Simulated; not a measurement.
# The BaO/AgBr superlattice along [001]: levels across the interface

Wanted: how the levels line up in the BaO/AgBr superlattice along [001]. Spin–orbit coupling is left out of the bands throughout.

Calculated with an electronic-structure code; DFT, LDA, plane-wave PAW, default files, scalar-relativistic.

### Step 1. Set-up

The cell holds 16 atoms: 4 Ba, 4 O, 4 Ag and 4 Br. Its edges and angles: a = 4.059 Å, b = 4.059 Å, c = 21.558 Å, α = 90.0°, β = 90.0°, γ = 90.0°. It derives from BaO and AgBr. How the cell was made: superlattice; lower half BaO; upper half AgBr; 4 atomic planes a side; in-plane lattice 5.7403 Å as the cubic edge. The structure's axis is c.

### Step 2. Layer-resolved bands, DOS and potential

The main run: states along the in-plane path, weighed by the side they lie on, with the projected DOS and the planar potential.

File input.yaml:

```yaml
crystal:
  lattice:
    - [4.059005056, 0.0, 0.0]
    - [0.0, 4.059005056, 0.0]
    - [0.0, 0.0, 21.5578202732]
  atoms:
    - { symbol: Ba, position: [0.0, 0.0, -0.0030659824] }
    - { symbol: O, position: [0.5, 0.5, -0.0006487271] }
    - { symbol: Ba, position: [0.5, 0.5, 0.1180483742] }
    - { symbol: O, position: [0.0, 0.0, 0.1177036726] }
    - { symbol: Ba, position: [0.0, 0.0, 0.2395702959] }
    - { symbol: O, position: [0.5, 0.5, 0.2399995824] }
    - { symbol: Ba, position: [0.5, 0.5, 0.360690884] }
    - { symbol: O, position: [0.0, 0.0, 0.3583151718] }
    - { symbol: Ag, position: [0.0, 0.0, 0.4628790869], spin: 0.6 }
    - { symbol: Br, position: [0.5, 0.5, 0.5000467247] }
    - { symbol: Ag, position: [0.5, 0.5, 0.6247194371], spin: 0.6 }
    - { symbol: Br, position: [0.0, 0.0, 0.6096559119] }
    - { symbol: Ag, position: [0.0, 0.0, 0.7330076121], spin: 0.6 }
    - { symbol: Br, position: [0.5, 0.5, 0.7481466952] }
    - { symbol: Ag, position: [0.5, 0.5, 0.8947009769], spin: 0.6 }
    - { symbol: Br, position: [0.0, 0.0, 0.8576304852] }
magnetization:
  spin_polarized: true
kpoints:
  mp_grid: { grid: [6, 6, 2] }
scf:
  occupations: { method: fermi_dirac, width: 0.02 }
  n_extra_bands: 18
hamiltonian:
  xc: lda
  pseudopotentials: { kind: paw }
output:
  forces: true
  stress: true
  write_potential: true
  volumetric_format: []
  dos:
    projected: true
    de: 0.05
    e_range: [-30, 12]
    nscf_kmesh: { grid: [10, 10, 2] }
    method: { smearing: { sigma: 0.1, scheme: gaussian } }
  eigenstates:
    kpoints:
      - [0.5, 0.5, 0.0]
      - [0.46428571, 0.46428571, 0.0]
      - [0.42857143, 0.42857143, 0.0]
      - [0.39285714, 0.39285714, 0.0]
      - [0.35714286, 0.35714286, 0.0]
      - [0.32142857, 0.32142857, 0.0]
      # [... 26 more points ...]
      - [0.5, 0.4, 0.0]
      - [0.5, 0.45, 0.0]
    e_range: [-8.0, 6.0]
    unfold:
      supercell_matrix: [[1, 0, 0], [0, 1, 0], [0, 0, 1]]
      layers: { axis: 3, edges: [0.06067, 0.18067, 0.55201, 0.67201] }
```

On the command line:

```
$ dft run input.yaml --threads 2 --pin off --max-ram 8192MiB --backend cpu --events-out ev --progress --plain --runs-dir out
```

Numbers of over 12 decimals in the logs are rounded to 6 here.

Output:

```text
Warning: the band count 102 (scf.n_extra_bands) hosts the net moment |M| = 2.4000 μB (N_el = 168) but caps the reachable moment at 2·n_bands − N_el = 36.0000 μB, below the 103 bands that the automatic rule leaves for it — a moment growing past the seed, or the majority channel's smearing tail, pins there with fewer empty majority states than that count leaves; raise or omit scf.n_extra_bands unless the cap is intended
scf.n_extra_bands = 18 over 84 filled bands (N_el = 168.0): the run solves 102 bands
Engine: dft, x86_64-unknown-linux-gnu
Pseudopotentials: kind: paw
Pseudopotential: Ba, paw, valence charge 10, recommended cutoff 420 eV (normal), Ba.paw
Pseudopotential: O, paw, valence charge 6, recommended cutoff 420 eV (normal), O.paw
Pseudopotential: Ag, paw, valence charge 19, recommended cutoff 420 eV (normal), Ag.paw
Pseudopotential: Br, paw, valence charge 7, recommended cutoff 420 eV (normal), Br.paw
Functional definition: SPW92
  exchange = slater_x
  correlation = pw_c
Crystal: 16 atoms, lattice volume = 355.176 Å³
Basis set: ecut = 420 eV, 6969 PW (Γ)
Bands: 102, of which v1, the nominal top of the filled ones, is band 84 counted from 1 (83 counted from 0)
Symmetry: 8 space group operations
Space group: P4mm (ITA 99), of the structure as read, at distance tolerance 7.1e-5 Å
Magnetic group: BNS 99.163 (UNI 823), of the structure as read, at distance tolerance 7.1e-5 Å
k-points: 20 of 72
Non-local potential: Ba, projectors of the file, l = 0: 3, l = 1: 2, l = 2: 2, l = 3: 2
Non-local potential: O, projectors of the file, l = 0: 2, l = 1: 2, l = 2: 1
Non-local potential: Ag, projectors of the file, l = 0: 3, l = 1: 2, l = 2: 2, l = 3: 1
Non-local potential: Br, projectors of the file, l = 0: 2, l = 1: 2, l = 2: 2
PAW form: soft (Blöchl's): semilocal exchange-correlation on the pseudo side does not see the compensation charge
PAW frozen core: Ba, regenerated for the run's functional, and the local potential with it (the file was generated under x = pbe(κ = 0.804, μ = 0.219515), c = pbe(β = 0.066725))
PAW frozen core: O, regenerated for the run's functional, and the local potential with it (the file was generated under x = pbe(κ = 0.804, μ = 0.219515), c = pbe(β = 0.066725))
PAW frozen core: Ag, regenerated for the run's functional, and the local potential with it (the file was generated under x = pbe(κ = 0.804, μ = 0.219515), c = pbe(β = 0.066725))
PAW frozen core: Br, regenerated for the run's functional, and the local potential with it (the file was generated under x = pbe(κ = 0.804, μ = 0.219515), c = pbe(β = 0.066725))
PAW one-centre angular grid: Ba, 194 points (default); XC on 64 Gauss nodes
PAW one-centre angular grid: O, 110 points (default); XC on 64 Gauss nodes
PAW one-centre angular grid: Ag, 590 points (default); XC on 64 Gauss nodes
PAW one-centre angular grid: Br, 110 points (default); XC on 64 Gauss nodes
Initial density: superposition of atomic densities (chi_scale 0.1, normalization cell, long waves of neutral atoms (reshape's long-wave potential 10.44 eV rms, cloud 3.35 Å wide))
Starting moments: Σ|m| = 2.4 μB on 4 of 16 sites
Initial wavefunctions: pseudopotential atomic-orbital guess
Functional: x = slater, c = lda
SCF iter   1: F=—  HF=-65977.011433 eV  |F-HF|=—  |Δ(HF+E_count)|=         —  Δρ=5.88e-2 (↑5.88e-2 ↓4.22e-2)  dr2=9.37e2  dr2_m=6.42e-1  M=0.771 μB ∫|m|=0.859 μB  β_m=0.30  ethr=3.10e-3  ⟨swp⟩=11.6  Hψ=23387  notcnv=0  defer=39
preconditioner: auto → Kerker (q_TF=auto, 2.408 Å⁻¹)  [metal: Δε(μ)=0.007 eV  Ē_g=8.597 eV  σ=0.020 eV  W_gap=0.09  n_scr=96 (ndim 8)  ℏωp=22.3 eV  f_vac=0.001  D(μ)=14.67/eV (n_scr^D=122)]
spin=Collinear: Kerker preconditioning applied to the charge; magnetization (m = ρ↑ − ρ↓) channel mixes plain (no charge-response kernel on spin).
SCF iter   2: F=—  HF=-65966.325520 eV  |F-HF|=—  |Δ(HF+E_count)|=    1.07e1  Δρ=2.48e-2 (↑2.48e-2 ↓2.38e-2)  dr2=2.22e2  dr2_m=5.28e-1  M=0.324 μB ∫|m|=0.388 μB  β_m=0.30  ethr=3.10e-3  ⟨swp⟩=3.6  Hψ=8713  notcnv=0  defer=313
SCF iter   3: F=—  HF=-65962.587030 eV  |F-HF|=—  |Δ(HF+E_count)|=    3.74e0  Δρ=1.52e-2 (↑1.21e-2 ↓1.52e-2)  dr2=6.76e1  dr2_m=2.41e-1  M=0.591 μB ∫|m|=0.632 μB  β_m=0.30  ethr=3.10e-3  ⟨swp⟩=3.8  Hψ=7083  notcnv=0  defer=350
SCF iter   4: F=—  HF=-65960.917727 eV  |F-HF|=—  |Δ(HF+E_count)|=    1.67e0  Δρ=1.33e-2 (↑9.27e-3 ↓1.33e-2)  dr2=9.06e0  dr2_m=1.86e-1  M=0.131 μB ∫|m|=0.199 μB  β_m=0.30  ethr=3.10e-3  ⟨swp⟩=5.0  Hψ=6214  notcnv=0  defer=355
SCF iter   5: F=—  HF=-65959.982461 eV  |F-HF|=—  |Δ(HF+E_count)|=   9.35e-1  Δρ=9.54e-3 (↑9.54e-3 ↓6.55e-3)  dr2=1.64e0  dr2_m=1.06e-1  M=0.059 μB ∫|m|=0.130 μB  β_m=0.30  ethr=3.10e-3  ⟨swp⟩=4.5  Hψ=7457  notcnv=0  defer=423
SCF iter   6: F=—  HF=-65959.810083 eV  |F-HF|=—  |Δ(HF+E_count)|=   1.72e-1  Δρ=5.80e-3 (↑5.80e-3 ↓4.50e-3)  dr2=9.91e-1  dr2_m=5.61e-2  M=0.047 μB ∫|m|=0.101 μB  β_m=0.30  ethr=9.78e-4  ⟨swp⟩=3.9  Hψ=6250  notcnv=0  defer=458
SCF iter   7: F=—  HF=-65959.718448 eV  |F-HF|=—  |Δ(HF+E_count)|=   9.16e-2  Δρ=4.22e-3 (↑4.22e-3 ↓3.51e-3)  dr2=5.97e-1  dr2_m=2.95e-2  M=0.041 μB ∫|m|=0.082 μB  β_m=0.30  ethr=5.90e-4  ⟨swp⟩=4.7  Hψ=6057  notcnv=0  defer=462
Mixer restart at iter 7: flushing history
spin-set hold released at iteration 7 (site moments contracting): the magnetisation degrees of freedom join the quasi-Newton model from the next iteration; the mixer history was flushed
SCF iter   8: F=—  HF=-65959.708999 eV  |F-HF|=—  |Δ(HF+E_count)|=   9.45e-3  Δρ=3.14e-3 (↑3.14e-3 ↓2.63e-3)  dr2=5.42e-1  dr2_m=1.56e-2  M=0.034 μB ∫|m|=0.066 μB  β_m=0.65  ethr=3.55e-4  ⟨swp⟩=1.3  Hψ=4459  notcnv=0  defer=464
SCF iter   9: F=—  HF=-65959.684774 eV  |F-HF|=—  |Δ(HF+E_count)|=   2.42e-2  Δρ=9.14e-4 (↑8.73e-4 ↓9.14e-4)  dr2=2.41e-1  dr2_m=2.49e-4  M=0.001 μB ∫|m|=0.005 μB  β_m=0.74  ethr=3.23e-4  ⟨swp⟩=1.8  Hψ=4033  notcnv=0  defer=467
[...]
SCF iter  20: F=—  HF=-65959.646699 eV  |F-HF|=—  |Δ(HF+E_count)|=   1.76e-6  Δρ=4.37e-6 (↑4.20e-6 ↓4.37e-6)  dr2=2.60e-6  dr2_m=1.59e-9  M=-0.000 μB ∫|m|=0.000 μB  β_m=0.83  ethr=6.98e-9  ⟨swp⟩=2.0  Hψ=6422  notcnv=0  defer=482
SCF iter  21: F=—  HF=-65959.646699 eV  |F-HF|=—  |Δ(HF+E_count)|=   3.64e-7  Δρ=2.50e-6 (↑2.50e-6 ↓2.48e-6)  dr2=1.05e-6  dr2_m=7.66e-12  M=0.000 μB ∫|m|=0.000 μB  β_m=0.91  ethr=1.55e-9  ⟨swp⟩=1.6  Hψ=4134  notcnv=0  defer=482
SCF iter  22: F=—  HF=-65959.646698 eV  |F-HF|=—  |Δ(HF+E_count)|=   2.04e-7  Δρ=2.89e-6 (↑2.88e-6 ↓2.89e-6)  dr2=2.59e-7  dr2_m=1.05e-11  M=0.000 μB ∫|m|=0.000 μB  β_m=0.84  ethr=6.24e-10  ⟨swp⟩=2.0  Hψ=6234  notcnv=0  defer=482
iter 23 met the thresholds in force, and the SCF goes on: an eigenvalue changes by 1.09 meV, over its tolerance of 0.50 meV (output.eigenvalues, Limitations)
SCF iter  23: F=-65959.646698 eV  HF=-65959.646698 eV  |F-HF|=5.92e-8  |Δ(HF+E_count)|=   5.24e-8  Δρ=2.06e-6 (↑2.06e-6 ↓2.06e-6)  dr2=7.96e-8  dr2_m=4.30e-12  M=-0.000 μB ∫|m|=0.000 μB  β_m=0.80  ethr=5.95e-11  ⟨swp⟩=24.5  Hψ=47658  notcnv=0
iter 24 met the thresholds in force, and the SCF goes on: an eigenvalue changes by 0.58 meV, over its tolerance of 0.50 meV (output.eigenvalues, Limitations)
SCF iter  24: F=-65959.646698 eV  HF=-65959.646698 eV  |F-HF|=1.82e-8  |Δ(HF+E_count)|=   8.66e-9  Δρ=1.04e-6 (↑1.04e-6 ↓1.04e-6)  dr2=2.27e-8  dr2_m=1.03e-12  M=-0.000 μB ∫|m|=0.000 μB  β_m=1.00  ethr=4.74e-11  ⟨swp⟩=6.0  Hψ=25964  notcnv=0
Mixer restart at iter 24: flushing history
SCF iter  25: F=-65959.646698 eV  HF=-65959.646698 eV  |F-HF|=2.31e-7  |Δ(HF+E_count)|=   4.53e-8  Δρ=3.15e-6 (↑3.15e-6 ↓3.15e-6)  dr2=2.41e-7  dr2_m=2.55e-14  M=-0.000 μB ∫|m|=0.000 μB  β_m=1.00  ethr=1.35e-11  ⟨swp⟩=3.4  Hψ=8470  notcnv=0  κ⁻¹=1.0e0(r=1)
SCF iter  26: F=-65959.646698 eV  HF=-65959.646698 eV  |F-HF|=6.58e-9  |Δ(HF+E_count)|=   4.77e-8  Δρ=4.36e-7 (↑4.36e-7 ↓4.34e-7)  dr2=6.79e-9  dr2_m=1.72e-14  M=0.000 μB ∫|m|=0.000 μB  ethr=1.35e-11  ⟨swp⟩=6.7  Hψ=28321  notcnv=0
SCF 1 converged in 26 iterations: F = -65959.646698 eV  dr2 = 6.79e-9
  greatest PAW one-centre occupation: 1.002 electrons in one spin orbital (limit 2), on the Ag atom at site 8 (counted from 0), in its partial waves of l = 0
WARN: the starting moments were not kept: the SCF closed with an absolute magnetisation of 2.2e-7 μB, where they sum to 2.4 μB in size (4 sites). That is at most 0.1 of that sum. Measured as dr2_m measures the in/out step, that magnetisation stands 2.7e-15 eV from none, at or under the dr2_threshold of 1.0e-7 eV: it is no larger than a step whose dr2_m would equal this threshold. The system may hold no moment; this S [...]
NSCF: frozen V_eff on 42 k-points
NSCF: frozen V_eff on 34 k-points
SCF converged after 26 iterations
an eigenvalue changed by more than its tolerance at an iteration that met the thresholds in force, so the SCF went on 2 times, its first undamped step at iteration 24: the last check found none over its tolerance
Magnetization: 0.0000 μB (84.0000 up, 84.0000 down)
Absolute magnetization: 0.0000 μB (∫|ρ↑−ρ↓|, with the PAW one-centre terms)
Spin contamination: 0.0000 ħ² per cell (⟨S²⟩ above its minimum at these occupations)
Per-site moments (μB) at R_I (Å): [(2.9141438038894503e-10, 1.073956), (-1.224472063168932e-8, 0.930613), (-1.5840145947807505e-9, 1.055526), (1.7836194334021405e-8, 1.073956), (-1.5720341665882367e-9, 1.055951), (1.606339366989643e-8, 1.073260), (2.382461175056541e-10, 1.073260), (-1.0863080361442486e-8, 0.929845), (-4.600686317682636e-9, 0.929845), (-6.0876804293752775e-9, 1.108665), (-2.461107039065555e-9, 1.097589), (-9.658773563153137e-9, 1.096917), (-2.4456967329900268e-9, 1.096917), (-9.824487822516198e-9, 1.097589), (-4.6790476921793104e-9, 0.930613), (-6.158385020093275e-9, 1.108221)]
Free energy (F): -65959.646698 eV
Harris-Foulkes:  -65959.646698 eV  (|F-HF|=6.58e-9)
Internal energy: -65959.646698 eV  (E = F + TS)
E sigma→0 (E₀):  -65959.646698 eV
Fermi energy:    9.232721 eV
--- Per-component energies (eV) ---
  E_band       = -1522.207599
  E_kinetic    = 4018.862648
  E_local      = -20518.226312  (includes V_loc(G=0)·N_el)
  E_nonlocal   = 1085.900265
  E_hartree    = 9090.384752
  E_xc         = -2735.644564
  E_vxc        = -2272.331337  (∫ρ·V_xc dr)
  E_paw        = -44552.427950  (= ΣΔE_a)
  E_vpaw       = -2017.190438  (= ΣTr[D̂ρ^β])
  E_aug_tail   = 0.010737  (compensation charges beyond the density's cutoff)
  E_ewald      = -12353.749298
  E_core_change = 5.243023  (= ΣΔE_core)
  E_smearing   = -0.000000  (= −TS)
  E_closure    = 0.000000  (closes the sum)
  Σ components = -65959.646698   (vs F -65959.646698, Δ=0.00e0)
--- Forces (eV/Å), atoms counted from 1 ---
  atom   1  Ba    -0.00000000     0.00000000     0.01274541
  atom   2  O      0.00000000     0.00000000    -0.00703314
  atom   3  Ba     0.00000000     0.00000000     0.00711834
  atom   4  O      0.00000000     0.00000000    -0.00632711
  atom   5  Ba    -0.00000000     0.00000000     0.00097252
  atom   6  O      0.00000000     0.00000000    -0.00264340
  atom   7  Ba     0.00000000     0.00000000    -0.00685148
  atom   8  O      0.00000000     0.00000000     0.00086214
  atom   9  Ag     0.00000000     0.00000000     0.00054587
  atom  10  Br    -0.00000000     0.00000000     0.01055966
  atom  11  Ag     0.00000000     0.00000000    -0.00080402
  atom  12  Br     0.00000000     0.00000000     0.00204863
  atom  13  Ag     0.00000000     0.00000000     0.00061883
  atom  14  Br    -0.00000000     0.00000000    -0.00451845
  atom  15  Ag    -0.00000000     0.00000000     0.00254940
  atom  16  Br    -0.00000000     0.00000000    -0.00978201
  max |Σ_I F_I| component: 6.12e-5 eV/Å
--- Stress (GPa, compression-positive) ---
       -5.060415       0.000000      -0.000000
        0.000000      -5.060415       0.000000
       -0.000000       0.000000       0.001900
  P = ⅓ Tr σ = -3.3730 GPa (-33.730 kbar)
--- Band table (eV; the first three rows and the last of 40) ---
  k-point 0 ↑: bands = [... 80 lower, 7.4051, 7.5400, 7.5400, 7.7231, 9.5675, 9.5775, 10.2247, 10.2720, ... 14 higher]
  k-point 1 ↑: bands = [... 80 lower, 7.4115, 7.5401, 7.5401, 7.7248, 9.5675, 9.6711, 10.1849, 10.2247, ... 14 higher]
  k-point 2 ↑: bands = [... 80 lower, 7.5863, 7.9067, 7.9309, 8.4079, 10.1505, 10.3291, 10.6977, 10.7473, ... 14 higher]
  k-point 19 ↓: bands = [... 80 lower, 7.3068, 7.3068, 7.4673, 7.4675, 10.3104, 10.3104, 10.5904, 10.5920, ... 14 higher]
```

Wall time 8.3 min (2 threads of Intel Xeon at 2.80GHz (Skylake/Cascade Lake), shared host); peak memory 1.8 GiB.

This step gave:

| Quantity | Value |
| --- | --- |
| free energy | -65959.6467 eV |
| Fermi energy | 9.233 eV |
| symmetry operations | 8 |
| pressure | -3.373 GPa |
| gap on the k-mesh | 0.6917 eV |
| zero of energy | valence-band maximum |
| share of occupied states in no projected shell | 0.0139 of the occupied states in the window |

A(k,E), total, spin up over k along the path and E. Zero: valence-band maximum.

Values in eV⁻¹, 12 rows by 16 columns, each cell a mean:
```
 4.2  4.6  3.4  4.2  3.6  3.1  2.9  3.0  3.3  3.9  5.1  5.3  4.3  4.0  4.6  4.2
 2.6  3.0  4.9  5.1  4.5  3.7  3.5  3.6  4.1  4.5  4.4  4.8  5.1  3.9  2.7  2.6
 3.1  3.1  3.5  3.9  3.9  4.3  3.7  4.1  4.1  4.6  4.5  4.1  4.0  3.5  3.1  3.1
 3.0  3.1  2.2  1.8  3.0  2.7  2.9  2.7  3.0  1.6  0.7  0.6  0.9  2.2  3.2  3.0
 1.2  0.8  0.6  0.6  0.8  1.9  2.6  2.2  1.0  0.6  0.7  0.8  0.6  0.6  0.8  1.2
 1.0  1.4  2.1  2.2  2.2  1.8  1.3  1.6  2.4  3.3  3.6  3.6  3.4  2.4  1.3  1.0
10.3  9.1  7.6  7.3  7.5  8.7 10.3  9.3  7.2  5.8  5.3  5.2  5.6  6.9  9.2 10.4
11.5 11.8 12.3 12.4 12.5 12.7 12.6 12.6 12.6 12.3 11.8 11.7 12.3 12.6 11.8 11.5
 9.5  9.7  9.5  9.5 10.5 11.2 10.8 11.1 11.1 10.0  9.6  9.6  9.4  9.7  9.9  9.5
 5.6  5.7  6.1  6.2  5.1  3.7  3.3  3.6  4.6  5.9  6.2  6.2  6.0  5.9  5.6  5.6
 0.7  0.8  0.8  0.8  0.7  0.6  0.6  0.6  0.7  1.1  1.7  1.8  1.5  1.1  0.8  0.7
 0.2  0.2  0.2  0.2  0.2  0.2  0.2  0.2  0.2  0.3  0.3  0.3  0.3  0.3  0.2  0.2
```
Columns: k along the path (Å⁻¹) from 0 to 2.64; rows upwards: E (eV) from -7.34 to 5.69.

A(k,E), total, spin dn over k along the path and E. Zero: valence-band maximum.

Values in eV⁻¹, 12 rows by 16 columns, each cell a mean:
```
 4.2  4.6  3.4  4.2  3.6  3.1  2.9  3.0  3.3  3.9  5.1  5.3  4.3  4.0  4.6  4.2
 2.6  3.0  4.9  5.1  4.5  3.7  3.5  3.6  4.1  4.5  4.4  4.8  5.1  3.9  2.7  2.6
 3.1  3.1  3.5  3.9  3.9  4.3  3.7  4.1  4.1  4.6  4.5  4.1  4.0  3.5  3.1  3.1
 3.0  3.1  2.2  1.8  3.0  2.7  2.9  2.7  3.0  1.6  0.7  0.6  0.9  2.2  3.2  3.0
 1.2  0.8  0.6  0.6  0.8  1.9  2.6  2.2  1.0  0.6  0.7  0.8  0.6  0.6  0.8  1.2
 1.0  1.4  2.1  2.2  2.2  1.8  1.3  1.6  2.4  3.3  3.6  3.6  3.4  2.4  1.3  1.0
10.3  9.1  7.6  7.3  7.5  8.7 10.3  9.3  7.2  5.8  5.3  5.2  5.6  6.9  9.2 10.4
11.5 11.8 12.3 12.4 12.5 12.7 12.6 12.6 12.6 12.3 11.8 11.7 12.3 12.6 11.8 11.5
 9.5  9.7  9.5  9.5 10.5 11.2 10.8 11.1 11.1 10.0  9.6  9.6  9.4  9.7  9.9  9.5
 5.6  5.7  6.1  6.2  5.1  3.7  3.3  3.6  4.6  5.9  6.2  6.2  6.0  5.9  5.6  5.6
 0.7  0.8  0.8  0.8  0.7  0.6  0.6  0.6  0.7  1.1  1.7  1.8  1.5  1.1  0.8  0.7
 0.2  0.2  0.2  0.2  0.2  0.2  0.2  0.2  0.2  0.3  0.3  0.3  0.3  0.3  0.2  0.2
```
Columns: k along the path (Å⁻¹) from 0 to 2.64; rows upwards: E (eV) from -7.34 to 5.69.

A(k,E), BaO middle over k along the path and E. Zero: valence-band maximum.

Values in eV⁻¹, 12 rows by 16 columns, each cell a mean:
```
1.63 1.90 1.32 1.44 1.31 1.30 1.25 1.28 1.22 1.44 1.79 1.72 1.02 1.62 1.97 1.62
0.90 0.92 1.47 1.48 1.68 1.50 1.48 1.51 1.72 1.68 1.43 1.47 1.39 0.96 0.77 0.90
0.48 0.51 0.85 1.36 1.34 1.49 1.32 1.42 1.28 1.37 1.38 1.21 1.18 0.66 0.51 0.48
0.82 0.95 0.81 0.69 0.94 0.73 0.90 0.76 0.82 0.46 0.14 0.13 0.32 0.88 0.96 0.82
0.45 0.27 0.15 0.12 0.20 0.68 0.83 0.74 0.31 0.10 0.08 0.07 0.08 0.13 0.26 0.45
0.24 0.22 0.20 0.18 0.20 0.24 0.28 0.25 0.19 0.16 0.14 0.14 0.15 0.18 0.21 0.24
3.11 2.44 1.89 1.73 1.76 2.16 2.73 2.27 1.34 0.91 0.78 0.76 0.85 1.23 2.31 3.11
1.61 2.25 2.68 2.72 2.79 2.52 1.97 2.43 3.27 3.42 3.07 2.99 3.39 3.34 2.38 1.61
0.24 0.29 0.39 0.51 0.42 0.30 0.27 0.29 0.38 0.64 1.10 1.19 0.72 0.41 0.30 0.24
0.10 0.10 0.12 0.13 0.12 0.10 0.10 0.10 0.12 0.14 0.17 0.17 0.14 0.12 0.10 0.10
0.03 0.03 0.04 0.04 0.04 0.04 0.04 0.04 0.04 0.05 0.05 0.05 0.05 0.04 0.04 0.03
0.02 0.02 0.02 0.02 0.02 0.02 0.02 0.02 0.02 0.02 0.03 0.03 0.02 0.02 0.02 0.02
```
Columns: k along the path (Å⁻¹) from 0 to 2.64; rows upwards: E (eV) from -7.34 to 5.69.

(Continued in part 2 of 3.)

[Logs are printed without paths, hosts, clocks, repeated set-up lines and the standing remarks that a program may print on its own settings, such as how far it seeks lower states.]

[Hosts, paths, dates, database ids (printed as entryN), source tags and the programs' standing remarks are cut or masked in the printed files.]

[Maps of the electrostatic potential energy from the program leave out the sawtooth potential of an applied field or a dipole correction, so their vacuum need not be flat; work functions include it.]
